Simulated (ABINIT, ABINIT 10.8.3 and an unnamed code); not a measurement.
**CuI (Marshite): Bethe-Salpeter spectra with ABINIT**

Aim: the absorption spectrum of CuI (Marshite) with electron-hole interaction, and what each part of the kernel does.

Method: PBE and many-body steps on it, plane waves, in ABINIT 10.8.3 and the unnamed code.

The database entry behind the starting cell differs from later determinations by our own check (about 0.15 % long (mineral sample)), so it need not match the best structure at ambient conditions.

In doubt: a PseudoDojo file used here is known to give poor structures and forces, which bears on pressures, cells, forces and phonons.

### Step 1. Set-up

Symmetry: F-43m, No. 216, cubic system. The conventional cell has a = 6.063 Å, b = 6.063 Å, c = 6.063 Å, α = 90.00°, β = 90.00°, γ = 90.00°. Nearest to Cu lie 4 I at 2.63 Å. Nearest to I lie 4 Cu at 2.63 Å. Farther neighbours and most contacts between anions are not listed.

As a file:

```cif
data_structure
_symmetry_space_group_name_H-M 'F-43m'
_symmetry_Int_Tables_number 216
_cell_length_a 6.0630
_cell_length_b 6.0630
_cell_length_c 6.0630
_cell_angle_alpha 90.000
_cell_angle_beta 90.000
_cell_angle_gamma 90.000
_cell_volume 222.88
loop_
_atom_site_label
_atom_site_type_symbol
_atom_site_symmetry_multiplicity
_atom_site_Wyckoff_symbol
_atom_site_fract_x
_atom_site_fract_y
_atom_site_fract_z
_atom_site_occupancy
Cu1 Cu 4 d 0.25000 0.25000 0.75000 1
I1 I 4 a 0.00000 0.00000 0.00000 1
```

The cell and positions come from the Crystallography Open Database and are kept as given unless a step says otherwise. Spin-orbit coupling is left out unless a step names it.

### Step 2. Empty states on the mesh, 4×4×4 mesh, 239 bands

This step: ABINIT 10.8.3; DFT, PBE, plane waves, norm-conserving pseudopotentials.

The sums over transitions need many empty states on a uniform mesh; this step solves for them.

File run.abi:

```
acell 3*1.0 Angstrom
rprim 
  0.000000000000 3.031500000000 3.031500000000
  3.031500000000 -0.000000000000 3.031500000000
  3.031500000000 3.031500000000 0.000000000000
ntypat 2
znucl 29 53
natom 2
typat 1 2
xred 
  0.250000000000 0.250000000000 0.250000000000
  0.000000000000 0.000000000000 0.000000000000
pp_dirpath "pseudos"
pseudos "Cu.upf, I.upf"
ecut 42
ngkpt 4 4 4
nshiftk 1
shiftk 0 0 0
kptopt 1
chksymbreak 0
irdden 1
istwfk *1
nband 239
prtvol 0
optdriver 6
gwr_task "HDIAGO"
paral_kgb 0
occopt 1
indata_prefix "in"
outdata_prefix "out"
tmpdata_prefix "tmp"
```

Started as:

```bash
> OMP_NUM_THREADS=1 mpirun -n 8 abinit run.abi > log
```

What it wrote:

```text
.Version 10.8.3 of ABINIT. v10.8.2 released Aug 2026.

 Symmetries : space group F-4 3 m (#216); Bravais cF (face-center cubic)
[... echo of the input left out ...]
== DATASET  1 ==================================================================
-   mpi_nproc: 8, omp_nthreads: 1 (-1 if OMP is not activated)

--- !DatasetInfo
iteration_state: {dtset: 1, }
dimensions: {natom: 2, nkpt: 8, mband: 239, nsppol: 1, nspinor: 1, nspden: 1, mpw: 4916, }
cutoff_energies: {ecut:  42.0, pawecutdg:  -1.0, }
[...]
Direct band gap semiconductor
 Fundamental gap:     1.093 (eV)
   VBM:     3.896 (eV) at k: [ 0.0000E+00,  0.0000E+00,  0.0000E+00]
   CBM:     4.989 (eV) at k: [ 0.0000E+00,  0.0000E+00,  0.0000E+00]
 Direct gap:         1.093 (eV) at k: [ 0.0000E+00,  0.0000E+00,  0.0000E+00]

== END DATASET(S) ==============================================================
================================================================================

 -outvars: echo values of variables after computation  --------
           etotal      0.0000000000E+00
            nband         239
             nkpt           8
          spgroup         216
 [... the other variables as echoed above ...]

 Calculation completed.
```

The job ended after 3.5 min (8 MPI ranks of Arm Neoverse V1, shared host; peak memory 11 GiB).

Numbers from this step:

| Quantity | Value |
| --- | --- |
| gap | 1.093 eV |
| k of the valence top | 0, 0, 0 |
| k of the conduction bottom | 0, 0, 0 |
| least direct gap | 1.093 eV |
| k points computed | 8 |
| lowest point of the top converged band, above the valence top | 133.6907 eV |

On this mesh the gap is 1.093 eV.

The density comes from a self-consistent run that is not shown.

### Step 3. Screening, 4×4×4 mesh, 231 bands, screening to 209.5 eV

The RPA dielectric matrix is built and inverted for each q.

This step: RPA screening on PBE, plane waves, norm-conserving pseudopotentials.

run.abi, as its differences from that of step 2:

```diff
@@ -20,10 +20,11 @@
 chksymbreak 0
-irdden 1
 istwfk *1
-nband 239
-prtvol 0
-optdriver 6
-gwr_task "HDIAGO"
-paral_kgb 0
 occopt 1
+irdwfk 1
+optdriver 3
+nband 231
+ecuteps 7.7
+inclvkb 2
+awtr 1
+symchi 1
 indata_prefix "in"
```

What it wrote:

```text
.Version 10.8.3 of ABINIT. v10.8.2 released Aug 2026.

 Symmetries : space group F-4 3 m (#216); Bravais cF (face-center cubic)
[... echo of the input left out ...]
== DATASET  1 ==================================================================
-   mpi_nproc: 8, omp_nthreads: 1 (-1 if OMP is not activated)

--- !DatasetInfo
iteration_state: {dtset: 1, }
dimensions: {natom: 2, nkpt: 8, mband: 231, nsppol: 1, nspinor: 1, nspden: 1, mpw: 4916, }
cutoff_energies: {ecut:  42.0, pawecutdg:  -1.0, }
[...]
--------------------------------------------------------------------------------
[... chi0 elements left out ...]
 For q-point:  0.000010 0.000020 0.000030
  dielectric constant =  10.2233
  dielectric constant without local fields =  10.9015

  Average fulfillment of the sum rule on Im[epsilon] for q-point    1 :     68.04  [%]
[... wings left out ...]
  q-point number  2        q = ( 0.250000, 0.000000, 0.000000) [r.l.u.]
--------------------------------------------------------------------------------
[... chi0 elements left out ...]
  Average fulfillment of the sum rule on Im[epsilon] for q-point    2 :     75.76  [%]

 [... 6 further q-points ...]
```

Elapsed: 3.7 min, on 8 MPI ranks; peak memory 2.9 GiB; 27 min of CPU time.

Numbers from this step:

| Property | Result |
| --- | --- |
| ε∞ with local fields, on this mesh, along the program's q direction | 10.22 |
| the same without local fields | 10.90 |
| plasma frequency | 25.37 eV |
| plane waves in the screening matrix | 387 |

Local fields lower ε∞ by 6 %.

### Step 4. Self-energy, 4×4×4 mesh, 231 bands, screening to 209.5 eV

The self-energy is evaluated for the states that the input lists, and the levels follow from it, in one-shot runs by the linearised quasiparticle equation.

This step: G0W0 on PBE, plane waves, norm-conserving pseudopotentials.

run.abi, as its differences from that of step 3:

```diff
@@ -23,8 +23,15 @@
 irdwfk 1
-optdriver 3
+optdriver 4
 nband 231
+gwcalctyp 0
+ecutsigx 42
+symsigma 1
+nkptgw 1
+kptgw 
+  0.0000000000 0.0000000000 0.0000000000
+bdgw 
+  11 17
 ecuteps 7.7
-inclvkb 2
-awtr 1
-symchi 1
+irdscr 1
+ppmodel 1
 indata_prefix "in"
```

What it wrote:

```text
.Version 10.8.3 of ABINIT. v10.8.2 released Aug 2026.

 Symmetries : space group F-4 3 m (#216); Bravais cF (face-center cubic)
[... echo of the input left out ...]
== DATASET  1 ==================================================================
-   mpi_nproc: 8, omp_nthreads: 1 (-1 if OMP is not activated)

--- !DatasetInfo
iteration_state: {dtset: 1, }
dimensions: {natom: 2, nkpt: 8, mband: 231, nsppol: 1, nspinor: 1, nspden: 1, mpw: 4916, }
cutoff_energies: {ecut:  42.0, pawecutdg:  -1.0, }
[...]
15   8.755  -9.970  -5.573  -4.225   0.804  -0.244  -9.832   0.138   8.893
       16   8.755  -9.970  -5.573  -4.225   0.804  -0.244  -9.832   0.138   8.893
       17   8.755  -9.970  -5.573  -4.225   0.804  -0.244  -9.832   0.138   8.893

== END DATASET(S) ==============================================================
================================================================================

 -outvars: echo values of variables after computation  --------
           etotal      0.0000000000E+00
            nband         231
             nkpt           8
          spgroup         216
 [... the other variables as echoed above ...]

 Calculation completed.
```

The job ended after 25 s (8 MPI ranks; peak memory 2.8 GiB; 2.8 min of CPU time).

Numbers from this step:

* G0W0 gap on the points computed: 1.573 eV
* starting gap on the mesh: 1.093 eV
* k of the valence top: 0, 0, 0
* k of the conduction bottom: 0, 0, 0
* least direct G0W0 gap on the computed points: 1.573 eV

The gap on the mesh goes from 1.09 eV to 1.57 eV, a correction of +0.48 eV.

The gap opens by 0.480 eV; the next steps shift the empty bands rigidly by 0.480 eV.

### Step 5. Excitons

Optical absorption needs the electron-hole interaction, solved here in a basis of vertical transitions on the mesh.

This step: Bethe-Salpeter equation on PBE with a scissors shift, plane waves, norm-conserving pseudopotentials.

run.abi, as its differences from that of step 4:

```diff
@@ -23,15 +23,17 @@
 irdwfk 1
-optdriver 4
-nband 231
-gwcalctyp 0
-ecutsigx 42
-symsigma 1
-nkptgw 1
-kptgw 
-  0.0000000000 0.0000000000 0.0000000000
-bdgw 
-  11 17
-ecuteps 7.7
+optdriver 99
+bs_calctype 1
+mbpt_sciss 0.480 eV
+bs_loband 6
+nband 17
+bs_exchange_term 1
+bs_coulomb_term 11
+bs_coupling 0
+bs_algorithm 1
+bs_freq_mesh 0 8 0.05 eV
+zcut 0.15 eV
+ecuteps 4
+ecutwfn 21
+inclvkb 2
 irdscr 1
-ppmodel 1
 indata_prefix "in"
```

What it wrote:

```text
.Version 10.8.3 of ABINIT. v10.8.2 released Aug 2026.

 Symmetries : space group F-4 3 m (#216); Bravais cF (face-center cubic)
[... echo of the input left out ...]
== DATASET  1 ==================================================================
-   mpi_nproc: 8, omp_nthreads: 1 (-1 if OMP is not activated)

--- !DatasetInfo
iteration_state: {dtset: 1, }
dimensions: {natom: 2, nkpt: 8, mband: 17, nsppol: 1, nspinor: 1, nspden: 1, mpw: 1759, }
cutoff_energies: {ecut:  21.0, pawecutdg:  -1.0, }
electrons: {nelect:   2.60000000E+01, charge:   0.00000000E+00, occopt:   1.00000000E+00, tsmear:   1.00000000E-02, }

 Exciton: Calculation of dielectric properties by solving the Bethe-Salpeter equation
 in frequency domain and reciprocal space on a transitions basis set.
 Based on a program developed by L. Reining, V. Olevano, F. Sottile,
 S. Albrecht, and G. Onida. Incorporated in ABINIT by M. Giantomassi.

.Using double precision arithmetic ; gwpc =  8

[... cell and pseudopotentials left out ...]
--------------------------------------------------------------------------------

 ==== K-mesh for the wavefunctions ====
 Number of points in the irreducible wedge :     8
[... list of points left out ...]
 Together with 24 symmetry operations and time-reversal symmetry
 yields    64 points in the full Brillouin Zone.

 ==== Q-mesh for the screening function ====
 Number of points in the irreducible wedge :     8
[... list of points left out ...]
 Together with 24 symmetry operations and time-reversal symmetry
 yields    64 points in the full Brillouin Zone.

 vcoul_init : cutoff-mode = AUXILIARY_FUNCTION
 q-points for optical limit:   1
     1)      0.000010    0.000020    0.000030
 setmesh: FFT mesh size selected  =    24x   24x   24
          total number of points  =        13824

 ==== Fundamental parameters for the solution of the Bethe-Salpeter equation: ====
 Algorithm: Direct diagonalization.
 Dimension of the v, W matrices,  npweps  = 137
 Cutoff for the wavefunctions,    npwwfn  = 1759
 Number of k-points in the IBZ,   nkibz   = 8
 Highest empty band included,     nband   = 17
 === Spin UP ===
 Number of resonant transitions          2048
 Lowest occupied state                   6
 Highest occupied state                  13
 Lowest unoccupied state                 14
 Highest unoccupied state                17
 Minimum frequency [eV]           Emin    =   0.00
 Maximum frequency [eV]           Emax    =   8.00
 Frequency step [eV]              dE      =   0.05
 Lorentzian broadening [eV]       eta     =   0.15
 RPA L0 with KS energies and KS wavefunctions
 Scissors operator energy [eV] =          0.48
 Local fields effects (v term) included
 Excitonic effects (W term) included
 Full W_GG' included
 W is read from an external SCR file
 Resonant-only calculation (Hermitian case)

 Calculating epsilon_Macro(q-->0,w), along the following directions:
 q = (  1.052800  0.000000  0.000000) [r.l.u.]
 q = (  0.000000  1.052800  0.000000) [r.l.u.]
 q = (  0.000000  0.000000  1.052800) [r.l.u.]
 q = (  0.000000  0.911752  0.911752) [r.l.u.]
 q = (  0.911752  0.000000  0.911752) [r.l.u.]
 q = (  0.911752  0.911752  0.000000) [r.l.u.]
 Number of electrons calculated from density =   25.9001; Expected =   26.0000
 average of density, n =  0.068881
 r_s =    1.5133
 omega_plasma =   25.3167 [eV]

. Writing resonant excitonic Hamiltonian on file out_BSR; file size=   0.03 [Gb].
 Direct diagonalization of the resonant excitonic Hamiltonian, Matrix size= 2048
. Using LAPACK sequential version.
 Excitonic eigenvalues in eV up to n=   32
   1.30356   1.30441   1.30480   2.66528   2.67931   2.67946   2.80628   2.80644
   2.80674   2.81767   2.81814   2.83351   2.83362   2.83812   2.83851   2.83886
   2.84985   2.84999   2.85024   3.04662   3.04670   3.05681   3.05708   3.05745
   3.06094   3.06115   3.06315   3.12818   3.12832   3.61277   3.61498   3.63219

 First excitonic eigenvalue=    1.30 [eV]
 Last  excitonic eigenvalue=   15.68 [eV]

 GW  direct gap       1.57  0.00 [eV]
 EXC direct gap       1.30  0.00 [eV]
 EXC binding energy   0.27  0.00 [eV]

 Excitonic eigenvalues up to the GW energy gap [eV]
  1 (  1.30  0.00)
  2 (  1.30  0.00)
  3 (  1.30  0.00)

 Macroscopic dielectric function:
 omega [eV] <KS_RPA_nlf>  <GW_RPA_nlf>  <BSE>
   0.0000  10.3725   0.0000   8.7945   0.0000  10.3498   0.0000
   0.0500  10.3796   0.0461   8.7973   0.0177  10.3555   0.0359
   0.1000  10.4013   0.0932   8.8059   0.0355  10.3727   0.0722
   0.1500  10.4378   0.1423   8.8203   0.0536  10.4016   0.1097
   0.2000  10.4898   0.1945   8.8406   0.0724  10.4426   0.1489
   0.2500  10.5584   0.2514   8.8671   0.0918  10.4962   0.1904
   0.3000  10.6450   0.3144   8.9000   0.1122  10.5633   0.2350
   0.3500  10.7514   0.3857   8.9395   0.1338  10.6449   0.2837
   0.4000  10.8799   0.4679   8.9862   0.1569  10.7423   0.3376
   0.4500  11.0335   0.5648   9.0406   0.1819  10.8570   0.3981

 Writing KS-RPA macroscopic dielectric function without local fields to file: out_RPA_NLF_MDF
 Writing GW-RPA macroscopic dielectric function without local fields to file: out_GW_NLF_MDF
 Writing EXC Macroscopic dielectric function to file: out_EXC_MDF

== END DATASET(S) ==============================================================
================================================================================

 -outvars: echo values of variables after computation  --------
           etotal      0.0000000000E+00
            nband          17
             nkpt           8
          spgroup         216
 [... the other variables as echoed above ...]

 Calculation completed.
```

Elapsed: 3.2 min, on 8 MPI ranks; peak memory 0.77 GiB; 22 min of CPU time.

This step gave:

- direct gap of the transition levels: 1.573 eV
- transitions in the window: 2048
- first strong exciton (over a fiftieth of the strongest listed): 1.304 eV
- lowest state: 1.304 eV
- binding of the lowest state below the direct gap: 0.2694 eV
- Coulomb term of one mesh cell: 0.2618 eV

The binding is 1.0 times the screened Coulomb term of one mesh cell (0.26 eV), so it is not shown settled.

The lowest state lies at 1.304 eV, 0.269 eV under the direct gap.

Lines within 3 meV are set at the lowest of them, and the highest group, which the list may cut short, is left out. Exciton lines, with heights relative to the strongest:

```
position (eV)  lines merged  oscillator strength, relative
        1.304             3                            100
        2.665             1                             34
        2.679             2                             62
        2.806             3                            0.0
        2.818             2                            0.2
        2.833             2                            0.0
```

Mean over the three Cartesian directions of q; broadening 0.15 eV; transition window only. Limits: finite bands, cutoff and mesh; d shell near the gap, gap tends to lie low; no spin-orbit coupling; exciton not shown settled in the k mesh. Table of ε₂ by photon energy; read off at these points:

```
photon energy (eV)    BSE  no electron-hole interaction  Kohn-Sham, no shift
              0.00      0                             0                    0
              0.20  0.149                        0.0724                0.195
              0.40  0.338                         0.157                0.468
              0.60  0.641                         0.273                 1.00
              0.80   1.27                         0.459                 2.54
              1.00   3.05                         0.824                 8.80
              1.20   10.4                          1.76                 8.14
              1.30   15.4                          2.90                 4.33
              1.40   11.0                          5.30                 2.55
              1.60   3.43                          11.8                 1.31
              1.80   1.77                          3.89                 1.04
              2.00   1.48                          1.64                 1.18
              2.20   1.90                          1.11                 1.90
              2.40   3.88                          1.10                 4.65
              2.60   12.3                          1.52                 12.3
              2.70   14.8                          2.05                 10.1
              2.80   9.49                          3.08                 8.23
              3.00   4.51                          9.50                 3.53
              3.20   2.59                          9.63                 1.93
              3.40   1.96                          5.26                 1.92
              3.60   2.77                          2.29                 2.24
              3.80   3.60                          1.81                 3.58
              4.00   7.50                          2.18                 9.59
              4.20   11.1                          2.76                 15.8
              4.25   11.2                          3.22                 16.3
              4.40   9.97                          6.25                 10.9
              4.60   7.79                          14.2                 5.23
              4.75   5.86                          16.2                 5.31
              4.80   5.79                          14.8                 5.46
              5.00   6.46                          6.61                 3.68
              5.20   4.19                          5.16                 2.59
              5.40   3.04                          4.66                 3.02
              5.60   3.95                          2.85                 6.52
              5.80   10.1                          2.65                 15.7
              5.90   13.8                          3.18                 14.2
              6.00   11.8                          4.46                 9.98
              6.20   5.88                          12.4                 6.15
              6.30   4.85                          15.9                 5.14
              6.40   4.58                          13.3                 5.31
              6.60   5.77                          7.62                 7.06
              6.80   7.22                          5.10                 12.5
              7.00   9.36                          6.24                 12.1
              7.10   9.97                          7.37                 9.45
              7.20   8.25                          9.51                 6.34
              7.40   4.26                          14.2                 3.45
              7.60   2.39                          8.80                 3.05
              7.80   1.95                          4.24                 2.43
```

(Continued in part 2 of 4.)

[Paths, hosts, dates, memory and timing lines, banners, echoed tables and standing remarks are left out of the program output.]

[Logs are printed without paths, hosts, clocks, repeated set-up lines and the standing remarks that a program may print on its own settings, such as how far it seeks lower states.]

[Runs of the session that timed out or met a known fault of the program may be left out.]

[Hosts, paths, dates, database ids (printed as entryN), source tags and the programs' standing remarks are cut or masked in the printed files.]

[G0W0 gaps are taken among the corrected bands and points alone; a level outside them can change the order at an edge.]

[Where the unnamed code stands beside ABINIT at settings called matched, ABINIT's density can come from a denser mesh and the files from another edition; pairs whose starting gaps differed by over 0.03 eV were left out, so agreement reads better than it is.]
